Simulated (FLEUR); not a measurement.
Computed results, one entry a study.

**Collinear magnetic orders of CeSb with FLEUR**

It takes space group Fm-3m (No. 225, cubic). Conventional cell: a = 6.399 Å, b = 6.399 Å, c = 6.399 Å, α = 90.00°, β = 90.00°, γ = 90.00°. Nearest to Ce lie 6 Sb at 3.20 Å. Sb has 6 Ce at 3.20 Å nearest. Farther neighbours are not listed.

- method: PBE with U = 6.7 eV, J = 0.7 eV on Ce f; all-electron FLAPW, Dirac cores, scalar-relativistic bands (and 1 further level or step)
- program: FLEUR MaX-R8.1
- settings of one run: kmax 3.6 1/bohr, gmax 10.8 1/bohr, muffin tin radii Ce: 2.8, Sb: 2.8 bohr, lmax Ce: [10, 8], Sb: [10, 8], hist occupations, smearing width 0.08 eV, mixer Anderson, mixing 0.05, max iterations 130, stop 0.0001 me/bohr³, collinear spin, 6×3×6 k-mesh, double counting FLL, mesh matched on, seeded occupations whole cubic f orbitals, Hund's first rule, starting moments 1 -1 0 0 μB
- cost: 5 runs, 9.2 min in all on 4 MPI ranks of Intel Xeon 6975P-C (Granite Rapids), shared host (the runs of this entry)
- notes: The database entry behind the starting cell differs from later determinations by our own check (about 0.3 % short). Known weakness: open f shell state may not be lowest. The f shell was seeded by Hund’s rules, so the run need not end in the lowest state; crystal-field states that mix several m can carry less. Only 3 starts were tried; other patterns of signs, canted and longer-period orders were not.
- lowest state found: antiferromagnetic (initial antiferro q=(0,1/2,1/2) +-)
- largest site spin moment: 1.01 μB
- next finished state: antiferromagnetic, 0.307 meV a seeded atom higher
- orbital moment on the atom of largest spin, along its spin (spin–orbit run): -2.89 μB
- spin plus orbital moment: Ce 1.90 μB

The lowest state found is antiferromagnetic, reached from the start antiferro q=(0,1/2,1/2) +-, with moments up to 1.01 μB. The two lowest states lie so close that the mesh, the functional or spin–orbit coupling could swap them.

[Hosts, paths, dates, database ids (printed as entryN), source tags and the programs' standing remarks are cut or masked in the printed files.]

[Where a cell is said to come from a database of computed structures, the database is the Materials Project.]
